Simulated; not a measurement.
**P_F in LiF (Fm-3m), charge 0**

How does the lattice of LiF (Fm-3m) respond to P_F at charge 0, and which states lie at the filling edge? The model is a cell of 54 host atoms with 1 F taken out and 1 P put in.

Program: an electronic-structure code. Level of theory: plane-wave PAW DFT, PBEsol; relaxation and single points of a defect supercell. Results are calculated unless marked as measured.

## Step 1: The structure

The cell holds 54 atoms: 27 Li, 26 F and 1 P. Cell: a = 8.499 Å, b = 8.499 Å, c = 8.499 Å, α = 60.0°, β = 60.0°, γ = 60.0°. It derives from LiF (space group Fm-3m). Nearest the centre at fractional (0.500, 0.500, 0.500): P28 at 0.00 Å, Li29 at 2.00 Å, Li35 at 2.00 Å, Li51 at 2.00 Å, Li47 at 2.00 Å, Li45 at 2.00 Å, Li33 at 2.00 Å, F12 at 2.83 Å.

The host's dielectric constants go in as inputs: 2.09 for the electrons alone, 9.46 with the ions, from a response run on this crystal (DFPT, PBEsol) at that run's own cell.

The cell's shortest repeat is 8.5 Å.

The total moment is held at 2 μB.

## Step 2: Geometry, PBEsol

Each atom starts 0.05 Å or so off its site in a random direction: a symmetric start keeps its symmetry, and would miss off-centre moves and Jahn–Teller distortions. Forces are taken at one point at (¼, ¼, ¼). The moment is locked at 2 μB to get this spin state; other moments, where tried, are runs of their own.

File q0_M2.relax/input.yaml:

```yaml
crystal:
  lattice:
    - [0.0, 6.00988155, 6.00988155]
    - [6.00988155, 0.0, 6.00988155]
    - [6.00988155, 6.00988155, 0.0]
  atoms:
    - { symbol: Li, position: [0.0, 0.0, 0.0] }
    - { symbol: F, position: [0.16666667, 0.16666667, 0.16666667] }
    - { symbol: Li, position: [0.0, 0.0, 0.33333333] }
    - { symbol: F, position: [0.16666667, 0.16666667, 0.5] }
    - { symbol: Li, position: [0.0, 0.0, 0.66666667] }
    - { symbol: F, position: [0.16666667, 0.16666667, 0.83333333] }
    - { symbol: Li, position: [0.0, 0.33333333, 0.0] }
    - { symbol: F, position: [0.16666667, 0.5, 0.16666667] }
    - { symbol: Li, position: [0.0, 0.33333333, 0.33333333] }
    - { symbol: F, position: [0.16666667, 0.5, 0.5] }
    - { symbol: Li, position: [0.0, 0.33333333, 0.66666667] }
    - { symbol: F, position: [0.16666667, 0.5, 0.83333333] }
    - { symbol: Li, position: [0.0, 0.66666667, 0.0] }
    - { symbol: F, position: [0.16666667, 0.83333333, 0.16666667] }
    - { symbol: Li, position: [0.0, 0.66666667, 0.33333333] }
    - { symbol: F, position: [0.16666667, 0.83333333, 0.5] }
    - { symbol: Li, position: [0.0, 0.66666667, 0.66666667] }
    - { symbol: F, position: [0.16666667, 0.83333333, 0.83333333] }
    - { symbol: Li, position: [0.33333333, 0.0, 0.0] }
    - { symbol: F, position: [0.5, 0.16666667, 0.16666667] }
    - { symbol: Li, position: [0.33333333, 0.0, 0.33333333] }
    - { symbol: F, position: [0.5, 0.16666667, 0.5] }
    - { symbol: Li, position: [0.33333333, 0.0, 0.66666667] }
    - { symbol: F, position: [0.5, 0.16666667, 0.83333333] }
    - { symbol: Li, position: [0.33333333, 0.33333333, 0.0] }
    - { symbol: F, position: [0.5, 0.5, 0.16666667] }
    - { symbol: Li, position: [0.33333333, 0.33333333, 0.33333333] }
    - { symbol: P, position: [0.5, 0.5, 0.5] }
    - { symbol: Li, position: [0.33333333, 0.33333333, 0.66666667] }
    - { symbol: F, position: [0.5, 0.5, 0.83333333] }
    - { symbol: Li, position: [0.33333333, 0.66666667, 0.0] }
    - { symbol: F, position: [0.5, 0.83333333, 0.16666667] }
    - { symbol: Li, position: [0.33333333, 0.66666667, 0.33333333] }
    - { symbol: F, position: [0.5, 0.83333333, 0.5] }
    - { symbol: Li, position: [0.33333333, 0.66666667, 0.66666667] }
    - { symbol: F, position: [0.5, 0.83333333, 0.83333333] }
    - { symbol: Li, position: [0.66666667, 0.0, 0.0] }
    - { symbol: F, position: [0.83333333, 0.16666667, 0.16666667] }
    - { symbol: Li, position: [0.66666667, 0.0, 0.33333333] }
    - { symbol: F, position: [0.83333333, 0.16666667, 0.5] }
    - { symbol: Li, position: [0.66666667, 0.0, 0.66666667] }
    - { symbol: F, position: [0.83333333, 0.16666667, 0.83333333] }
    - { symbol: Li, position: [0.66666667, 0.33333333, 0.0] }
    - { symbol: F, position: [0.83333333, 0.5, 0.16666667] }
    - { symbol: Li, position: [0.66666667, 0.33333333, 0.33333333] }
    - { symbol: F, position: [0.83333333, 0.5, 0.5] }
    - { symbol: Li, position: [0.66666667, 0.33333333, 0.66666667] }
    - { symbol: F, position: [0.83333333, 0.5, 0.83333333] }
    - { symbol: Li, position: [0.66666667, 0.66666667, 0.0] }
    - { symbol: F, position: [0.83333333, 0.83333333, 0.16666667] }
    - { symbol: Li, position: [0.66666667, 0.66666667, 0.33333333] }
    - { symbol: F, position: [0.83333333, 0.83333333, 0.5] }
    - { symbol: Li, position: [0.66666667, 0.66666667, 0.66666667] }
    - { symbol: F, position: [0.83333333, 0.83333333, 0.83333333] }
  host:
    repeats: [3, 3, 3]
    atoms:
      - { symbol: Li, position: [0.0, 0.0, 0.0] }
      - { symbol: F, position: [0.5, 0.5, 0.5] }
basis:
  ecutwfc: 420
  xc_grid: 2
hamiltonian:
  xc: pbesol
  pseudopotentials: { kind: paw, paw: { folder: soft_1 }, xc_functional: pbe }
kpoints:
  mp_grid: { grid: [1, 1, 1], shift: [0.25, 0.25, 0.25] }
magnetization:
  spin_polarized: true
  initial_magnetization: 2
  spin_locking: { lock_magnetization: hard }
scf:
  occupations: { method: fixed }
  max_iter: 100
output:
  forces: true
  charged_corrections:
    epsilon: 2.09
    static_epsilon: 9.46
    defect_position: [0.5, 0.5, 0.5]
relax:
  f_tol: 0.02
  max_steps: 80
  random_displacement: { amplitude: 0.05, seed: 641 }
checkpoint:
  write: "../q0_M2.relax.run"
  compress: false
  write_wavefunctions: true
  write_every: 100000
```

Command:

```sh
dft run input.yaml --threads 4 --pin off --max-ram 7536MiB --backend cpu --events-out ev --progress --plain --runs-dir out
```

Numbers of over 12 decimals in the logs are rounded to 6 here.

Output:

```text
[... repeated set-up lines and file paths are left out, and long positions are rounded to six places ...]
Engine: dft, aarch64-unknown-linux-gnu
Pseudopotentials: kind: paw
Pseudopotential: Li, paw, valence charge 3, recommended cutoff 420 eV (normal), soft_1/Li.paw
Pseudopotential: F, paw, valence charge 7, recommended cutoff 420 eV (normal), soft_1/F.paw
Pseudopotential: P, paw, valence charge 5, recommended cutoff 420 eV (normal), soft_1/P.paw
Functional definition: PBEsol
  exchange = pbesol_x
  correlation = pbesol_c
Crystal: 54 atoms, lattice volume = 434.138 Å³
Basis set: ecut = 420 eV, 8441 PW (Γ), exchange–correlation on 120×120×120 points (8 copies of the dense FFT grid, shifted against one another)
Bands: 189, of which v1, the nominal top of the filled ones, is band 134 counted from 1 (133 counted from 0)
Symmetry: 1 space group operations
k-points: 1
Non-local potential: Li, projectors of the file, l = 0: 3, l = 1: 2, l = 2: 1
Non-local potential: F, projectors of the file, l = 0: 2, l = 1: 2, l = 2: 1
Non-local potential: P, projectors of the file, l = 0: 2, l = 1: 2, l = 2: 1
PAW form: soft (Blöchl's): semilocal exchange-correlation on the pseudo side does not see the compensation charge
PAW frozen core: F, regenerated for the run's functional, and the local potential with it (the file was generated under x = pbe(κ = 0.804, μ = 0.219515), c = pbe(β = 0.066725))
PAW frozen core: P, regenerated for the run's functional, and the local potential with it (the file was generated under x = pbe(κ = 0.804, μ = 0.219515), c = pbe(β = 0.066725))
PAW one-centre angular grid: Li, 110 points (default); XC on 64 Gauss nodes
PAW one-centre angular grid: F, 110 points (default); XC on 64 Gauss nodes
PAW one-centre angular grid: P, 110 points (default); XC on 64 Gauss nodes
Initial density: superposition of atomic densities (chi_scale 0.1, normalization cell, long waves kept (reshape's long-wave potential 0.49 eV rms))
Starting moments: Σ|m| = 2 μB on 54 of 54 sites
Initial wavefunctions: pseudopotential atomic-orbital guess
Functional: x = pbesol(κ = 0.804, μ = 0.123457), c = pbesol(β = 0.046)
SCF iter   1: F=—  HF=-27110.416225 eV  |F-HF|=—  |Δ(HF+E_count)|=         —  Δρ=5.28e-2 (↑3.82e-2 ↓5.28e-2)  dr2=5.74e1  dr2_m=6.27e-1  M=2.000 μB ∫|m|=2.031 μB  β_m=0.30  ethr=3.10e-3  ⟨swp⟩=6.0  Hψ=1152  notcnv=0  defer=102
preconditioner: auto → Resta (q_TF=auto, 2.518 Å⁻¹)  ε∞=2.9  [insulator: Δε(μ)=0.025 eV  Ē_g=18.754 eV  n_scr=112 (ndim 8)  ℏωp=26.1 eV  f_vac=0.000  ε∞_Penn≈2.9]
spin=Collinear: Resta preconditioning applied to the charge; magnetization (m = ρ↑ − ρ↓) channel mixes plain (no charge-response kernel on spin).
SCF iter   2: F=—  HF=-27104.707677 eV  |F-HF|=—  |Δ(HF+E_count)|=    5.71e0  Δρ=2.94e-2 (↑2.36e-2 ↓2.94e-2)  dr2=7.85e0  dr2_m=5.64e-1  M=2.000 μB ∫|m|=2.122 μB  β_m=0.35  ethr=3.10e-3  ⟨swp⟩=3.0  Hψ=571  notcnv=0  defer=104
SCF iter   3: F=—  HF=-27105.268728 eV  |F-HF|=—  |Δ(HF+E_count)|=   5.61e-1  Δρ=1.76e-2 (↑1.51e-2 ↓1.76e-2)  dr2=2.59e0  dr2_m=2.37e-1  M=2.000 μB ∫|m|=2.104 μB  β_m=0.49  ethr=2.93e-3  ⟨swp⟩=2.0  Hψ=401  notcnv=0  defer=104
SCF iter   4: F=—  HF=-27105.816626 eV  |F-HF|=—  |Δ(HF+E_count)|=   5.48e-1  Δρ=5.50e-3 (↑4.95e-3 ↓5.50e-3)  dr2=3.28e-1  dr2_m=1.75e-2  M=2.000 μB ∫|m|=2.078 μB  β_m=0.53  ethr=9.65e-4  ⟨swp⟩=2.0  Hψ=483  notcnv=0  defer=104
SCF iter   5: F=—  HF=-27105.863477 eV  |F-HF|=—  |Δ(HF+E_count)|=   4.69e-2  Δρ=1.58e-3 (↑1.34e-3 ↓1.58e-3)  dr2=1.74e-2  dr2_m=2.17e-3  M=2.000 μB ∫|m|=2.069 μB  β_m=0.60  ethr=1.22e-4  ⟨swp⟩=3.0  Hψ=563  notcnv=0  defer=106
SCF iter   6: F=—  HF=-27105.874421 eV  |F-HF|=—  |Δ(HF+E_count)|=   1.09e-2  Δρ=8.01e-4 (↑6.26e-4 ↓8.01e-4)  dr2=3.92e-3  dr2_m=5.70e-4  M=2.000 μB ∫|m|=2.065 μB  β_m=0.71  ethr=6.51e-6  ⟨swp⟩=2.0  Hψ=449  notcnv=0  defer=106
SCF iter   7: F=—  HF=-27105.878251 eV  |F-HF|=—  |Δ(HF+E_count)|=   3.83e-3  Δρ=3.78e-4 (↑1.64e-4 ↓3.78e-4)  dr2=8.47e-4  dr2_m=1.19e-4  M=2.000 μB ∫|m|=2.061 μB  β_m=0.74  ethr=1.46e-6  ⟨swp⟩=2.0  Hψ=505  notcnv=0  defer=106
SCF iter   8: F=—  HF=-27105.878303 eV  |F-HF|=—  |Δ(HF+E_count)|=   5.24e-5  Δρ=2.32e-4 (↑5.83e-5 ↓2.32e-4)  dr2=2.99e-4  dr2_m=5.47e-5  M=2.000 μB ∫|m|=2.060 μB  β_m=0.87  ethr=3.16e-7  ⟨swp⟩=2.0  Hψ=452  notcnv=0  defer=106
SCF iter   9: F=—  HF=-27105.878352 eV  |F-HF|=—  |Δ(HF+E_count)|=   4.94e-5  Δρ=1.32e-4 (↑5.70e-5 ↓1.32e-4)  dr2=1.02e-4  dr2_m=1.50e-5  M=2.000 μB ∫|m|=2.060 μB  β_m=0.93  ethr=1.11e-7  ⟨swp⟩=2.5  Hψ=585  notcnv=0  defer=106
SCF iter  10: F=—  HF=-27105.878375 eV  |F-HF|=—  |Δ(HF+E_count)|=   2.28e-5  Δρ=7.31e-5 (↑5.28e-5 ↓7.31e-5)  dr2=3.78e-5  dr2_m=2.86e-6  M=2.000 μB ∫|m|=2.060 μB  β_m=0.85  ethr=3.79e-8  ⟨swp⟩=2.5  Hψ=585  notcnv=0  defer=106
SCF iter  11: F=—  HF=-27105.878374 eV  |F-HF|=—  |Δ(HF+E_count)|=   1.03e-6  Δρ=2.62e-5 (↑1.71e-5 ↓2.62e-5)  dr2=5.33e-6  dr2_m=4.95e-7  M=2.000 μB ∫|m|=2.060 μB  β_m=0.92  ethr=3.73e-9  ⟨swp⟩=2.5  Hψ=1195  notcnv=0
SCF iter  12: F=-27105.878375 eV  HF=-27105.878375 eV  |F-HF|=2.22e-7  |Δ(HF+E_count)|=   1.09e-6  Δρ=9.27e-6 (↑5.73e-6 ↓9.27e-6)  dr2=5.92e-7  dr2_m=6.84e-8  M=2.000 μB ∫|m|=2.060 μB  ethr=1.99e-9  ⟨swp⟩=4.0  Hψ=899  notcnv=0
SCF 1 converged in 12 iterations: F = -27105.878375 eV  dr2 = 5.92e-7
  greatest PAW one-centre occupation: 1.000 electrons in one spin orbital (limit 2), on the Li atom at site 46 (counted from 0), in its partial waves of l = 0
relax step   1: F+E_penalty+E_count = -27105.87837506 eV  Δ(F+E_penalty+E_count) = +0.000e0 eV  max|allowed force component| = 3.237e0 eV/Å  Δτ_max = 0.0000 Å  (12 SCF iters, dr2 threshold 1.00e-5 eV, accepted)
[... the SCF cycles and remarks between the steps are left out from here to the last step ...]
relax step   2: F+E_penalty+E_count = -27107.35233453 eV  Δ(F+E_penalty+E_count) = -1.474e0 eV  max|allowed force component| = 1.816e0 eV/Å  Δτ_max = 0.1013 Å  (8 SCF iters, dr2 threshold 1.00e-4 eV, accepted)
relax step   3: F+E_penalty+E_count = -27108.10093560 eV  Δ(F+E_penalty+E_count) = -7.486e-1 eV  max|allowed force component| = 8.473e-1 eV/Å  Δτ_max = 0.2000 Å  (6 SCF iters, dr2 threshold 1.00e-4 eV, accepted)
relax step   4: F+E_penalty+E_count = -27108.38849588 eV  Δ(F+E_penalty+E_count) = -2.876e-1 eV  max|allowed force component| = 1.460e-1 eV/Å  Δτ_max = 0.0880 Å  (6 SCF iters, dr2 threshold 1.00e-4 eV, accepted)
relax step   5: F+E_penalty+E_count = -27108.39465410 eV  Δ(F+E_penalty+E_count) = -6.158e-3 eV  max|allowed force component| = 1.151e-1 eV/Å  Δτ_max = 0.1105 Å  (9 SCF iters, dr2 threshold 1.33e-6 eV, accepted)
relax step   6: F+E_penalty+E_count = -27108.41876253 eV  Δ(F+E_penalty+E_count) = -2.411e-2 eV  max|allowed force component| = 2.748e-2 eV/Å  Δτ_max = 0.0566 Å  (8 SCF iters, dr2 threshold 8.27e-7 eV, accepted)
SCF iter   1: F=—  HF=-27108.418751 eV  |F-HF|=—  |Δ(HF+E_count)|=         —  Δρ=2.81e-4 (↑2.35e-4 ↓2.81e-4)  dr2=4.43e-4  dr2_m=8.09e-6  M=2.000 μB ∫|m|=2.064 μB  β_m=0.30  ethr=2.09e-6  ⟨swp⟩=4.5  Hψ=670  notcnv=0  defer=106
SCF iter   2: F=—  HF=-27108.418821 eV  |F-HF|=—  |Δ(HF+E_count)|=   7.07e-5  Δρ=2.00e-4 (↑1.66e-4 ↓2.00e-4)  dr2=2.31e-4  dr2_m=4.61e-6  M=2.000 μB ∫|m|=2.064 μB  β_m=0.65  ethr=1.65e-7  ⟨swp⟩=1.0  Hψ=394  notcnv=0  defer=105
SCF iter   3: F=—  HF=-27108.418898 eV  |F-HF|=—  |Δ(HF+E_count)|=   7.64e-5  Δρ=3.20e-5 (↑2.61e-5 ↓3.20e-5)  dr2=9.48e-6  dr2_m=3.92e-7  M=2.000 μB ∫|m|=2.064 μB  β_m=0.61  ethr=8.62e-8  ⟨swp⟩=2.0  Hψ=510  notcnv=0  defer=99
SCF iter   4: F=—  HF=-27108.419468 eV  |F-HF|=—  |Δ(HF+E_count)|=   5.70e-4  Δρ=1.40e-5 (↑8.73e-6 ↓1.40e-5)  dr2=1.19e-6  dr2_m=1.74e-7  M=2.000 μB ∫|m|=2.064 μB  β_m=0.81  ethr=3.54e-9  ⟨swp⟩=2.0  Hψ=489  notcnv=0  defer=99
SCF iter   5: F=—  HF=-27108.419469 eV  |F-HF|=—  |Δ(HF+E_count)|=   5.86e-7  Δρ=5.41e-6 (↑2.39e-6 ↓5.41e-6)  dr2=1.68e-7  dr2_m=3.03e-8  M=2.000 μB ∫|m|=2.064 μB  β_m=0.90  ethr=4.44e-10  ⟨swp⟩=2.5  Hψ=587  notcnv=0  defer=98
iter 6 did not close the SCF: its close was put off for a magnetic moment that had not settled (scf_convergence_deferred on its scf_iter line)
SCF iter   6: F=-27108.419469 eV  HF=-27108.419469 eV  |F-HF|=5.68e-8  |Δ(HF+E_count)|=   7.58e-8  Δρ=3.01e-6 (↑2.71e-6 ↓3.01e-6)  dr2=7.45e-8  dr2_m=2.28e-9  M=2.000 μB ∫|m|=2.064 μB  β_m=0.78  ethr=3.73e-11  ⟨swp⟩=4.5  Hψ=930  notcnv=0
SCF iter   7: F=-27108.419469 eV  HF=-27108.419469 eV  |F-HF|=6.15e-10  |Δ(HF+E_count)|=   1.55e-8  Δρ=7.30e-7 (↑5.64e-7 ↓7.30e-7)  dr2=4.53e-9  dr2_m=3.24e-10  M=2.000 μB ∫|m|=2.064 μB  ethr=2.78e-11  ⟨swp⟩=1.5  Hψ=964  notcnv=0
SCF 7 converged in 7 iterations: F = -27108.419469 eV  dr2 = 4.53e-9
relax step   7: F+E_penalty+E_count = -27108.41946876 eV  Δ(F+E_penalty+E_count) = -7.062e-4 eV  max|allowed force component| = 1.119e-2 eV/Å  Δτ_max = 0.0055 Å  (7 SCF iters, accepted)
NSCF: frozen V_eff on 1 k-points
the band table was solved once a step of the walk had ended and its energy, with any forces and stress, was formed, with the checks that follow a solve (1827 applications of the Hamiltonian). They found nothing against the state; [...]
SCF converged after 7 iterations
Stability checked in part: among states of this total moment the steps that led to this state did not find it unstable. No probe was made; neither looks for a lower state of another moment (fixed_total_moment; see scf.lower_state_search)
Magnetization: 2.0000 μB (135.0000 up, 133.0000 down)
Absolute magnetization: 2.0640 μB (∫|ρ↑−ρ↓|, with the PAW one-centre terms)
Spin contamination: 0.0043 ħ² per cell (⟨S²⟩ above its minimum at these occupations)
Per-site moments (μB) at R_I (Å): [(6.853778669136653e-6, 0.806261), (-0.000190401, 0.820386), (0.000126263, 0.807304), [... 51 left out ...]
Free energy (F): -27108.419469 eV
Harris-Foulkes:  -27108.419469 eV  (|F-HF|=6.15e-10)
Internal energy: -27108.419469 eV  (E = F + TS)
E sigma→0 (E₀):  -27108.419469 eV
Fermi energy:    5.702632 (↑ 5.157489, ↓ 5.702632) eV
--- Per-component energies (eV) ---
  E_band       = -3033.027723
  E_kinetic    = 5708.731310
  E_local      = -17218.938986  (includes V_loc(G=0)·N_el)
  E_nonlocal   = 1790.513261
  E_hartree    = 5999.506905
  E_xc         = -2317.263473
  E_vxc        = -2961.736846  (∫ρ·V_xc dr)
  E_paw        = -6311.704607  (= ΣΔE_a)
  E_vpaw       = -2350.633112  (= ΣTr[D̂ρ^β])
  E_aug_tail   = 0.025626  (compensation charges beyond the density's cutoff)
  E_ewald      = -14760.439110
  E_core_change = 1.149605  (= ΣΔE_core)
  E_smearing   = -0.000000  (= −TS)
  E_closure    = -0.000000  (closes the sum)
  Σ components = -27108.419469   (vs F -27108.419469, Δ=0.00e0)
--- Forces (eV/Å), atoms counted from 1 ---
  atom   1  Li     0.00164620     0.00239056    -0.00243320
  atom   2  F      0.00385391    -0.00100023    -0.00072391
  [... 7 atoms left out ...]
  atom  10  F      0.00247940    -0.00149668     0.00108084
  [... 13 atoms left out ...]
  atom  24  F      0.00403450    -0.00406465     0.00691734
  [... 3 atoms left out ...]
  atom  28  P      0.00205532    -0.00626844     0.00227561
  atom  29  Li     0.00164746     0.00236070    -0.00261910
  [... 2 atoms left out ...]
  atom  32  F     -0.00390971    -0.00089734    -0.00668098
  atom  33  Li    -0.00194200    -0.00517004     0.00677450
  [... 1 atom left out ...]
  atom  35  Li     0.00421915     0.00310447     0.01119334
  [... 9 atoms left out ...]
  atom  45  Li    -0.00489724    -0.00263725    -0.00433545
  [... 1 atom left out ...]
  atom  47  Li    -0.00588618     0.00419657    -0.00801985
  [... 3 atoms left out ...]
  atom  51  Li     0.00269671     0.00730037     0.00486184
  [... 3 atoms left out ...]
  max |Σ_I F_I| component: 3.43e-5 eV/Å
--- Band table (eV) ---
  k-point 0 ↑: bands = ["-38.9145", "-38.8921", "-38.8906", "-38.8772", [... 181 left out ...] "18.6157", "18.8261", "18.8378", "18.8965"]
  k-point 0 ↓: bands = ["-38.9127", "-38.8920", "-38.8899", "-38.8766", [... 181 left out ...] "18.6209", "18.9116", "18.9244", "18.9616"]
--- Relaxed structure (7 steps of the walk, 7 accepted, 0 SCFs on fresh bases) ---
  F+E_penalty+E_count = -27108.41946876 eV   max|allowed force component| = 1.119e-2 eV/Å
  atoms:
    - { symbol: Li, position: [0.000139, 0.000626, -0.000569] }
    - { symbol: F, position: [0.166032, 0.166410, 0.165385] }
    [... 7 atoms left out ...]
    - { symbol: F, position: [0.154124, 0.499567, 0.498635] }
    [... 13 atoms left out ...]
    - { symbol: F, position: [0.499834, 0.162048, 0.838097] }
    [... 3 atoms left out ...]
    - { symbol: P, position: [0.500399, 0.499943, 0.499932] }
    - { symbol: Li, position: [0.312519, 0.312832, 0.671976] }
    [... 2 atoms left out ...]
    - { symbol: F, position: [0.500411, 0.838949, 0.161406] }
    - { symbol: Li, position: [0.312046, 0.672759, 0.312919] }
    [... 1 atom left out ...]
    - { symbol: Li, position: [0.325609, 0.687625, 0.687703] }
    [... 9 atoms left out ...]
    - { symbol: Li, position: [0.673541, 0.313109, 0.311680] }
    [... 1 atom left out ...]
    - { symbol: Li, position: [0.687736, 0.329347, 0.687167] }
    [... 3 atoms left out ...]
    - { symbol: Li, position: [0.686833, 0.688899, 0.325659] }
    [... 3 atoms left out ...]
```

The job ended after 57 s (4 threads of Arm Neoverse V1, shared host; peak memory 1.2 GiB; 3.7 min of CPU time).

Relaxation path:

```csv
step,energy less that of the first step (eV),largest force component (eV/Å)
1,0.0000,3.2374
2,-1.4740,1.8163
3,-2.2226,0.8473
4,-2.5101,0.1460
5,-2.5163,0.1151
6,-2.5404,0.0275
7,-2.5411,0.0112
```

The atoms that moved most (Å, from the sites as typed, ahead of the random displacement, the mean shift of all atoms taken out):

```csv
atom,dx,dy,dz,length
Li47,0.098,0.253,0.099,0.289
Li29,-0.092,-0.090,-0.252,0.283
Li45,-0.253,-0.086,-0.084,0.280
Li33,-0.087,-0.248,-0.095,0.279
Li51,0.086,0.078,0.251,0.277
Li35,0.251,0.083,0.076,0.275
F30,0.082,0.083,0.012,0.117
F22,-0.082,-0.011,-0.082,0.117
```

The largest force component ends at 0.0112 eV/Å, within the tolerance of 0.02 eV/Å. The energy fell by 2.54 eV, counted from the randomly displaced start.

Neighbours of P28 at the end:

| atom | distance (Å) |
| --- | --- |
| Li47 | 2.256 |
| Li29 | 2.257 |
| Li45 | 2.258 |
| Li51 | 2.259 |
| Li35 | 2.259 |
| Li33 | 2.259 |
| F40 | 2.873 |
| F24 | 2.873 |
| F12 | 2.876 |
| F44 | 2.877 |
| F16 | 2.879 |
| F32 | 2.879 |

(Part 1 of 2 ends here.)

[Logs are printed without paths, hosts, clocks, repeated set-up lines and the standing remarks that a program may print on its own settings, such as how far it seeks lower states.]

[Hosts, paths, dates, database ids (printed as entryN), source tags and the programs' standing remarks are cut or masked in the printed files.]

[A defect's name tells the site on which it was built; relaxed atoms can leave that site.]

[For some hosts the program warned that the k-mesh of the response run may be too coarse for force constants and the static dielectric constant; such warnings are not shown here.]
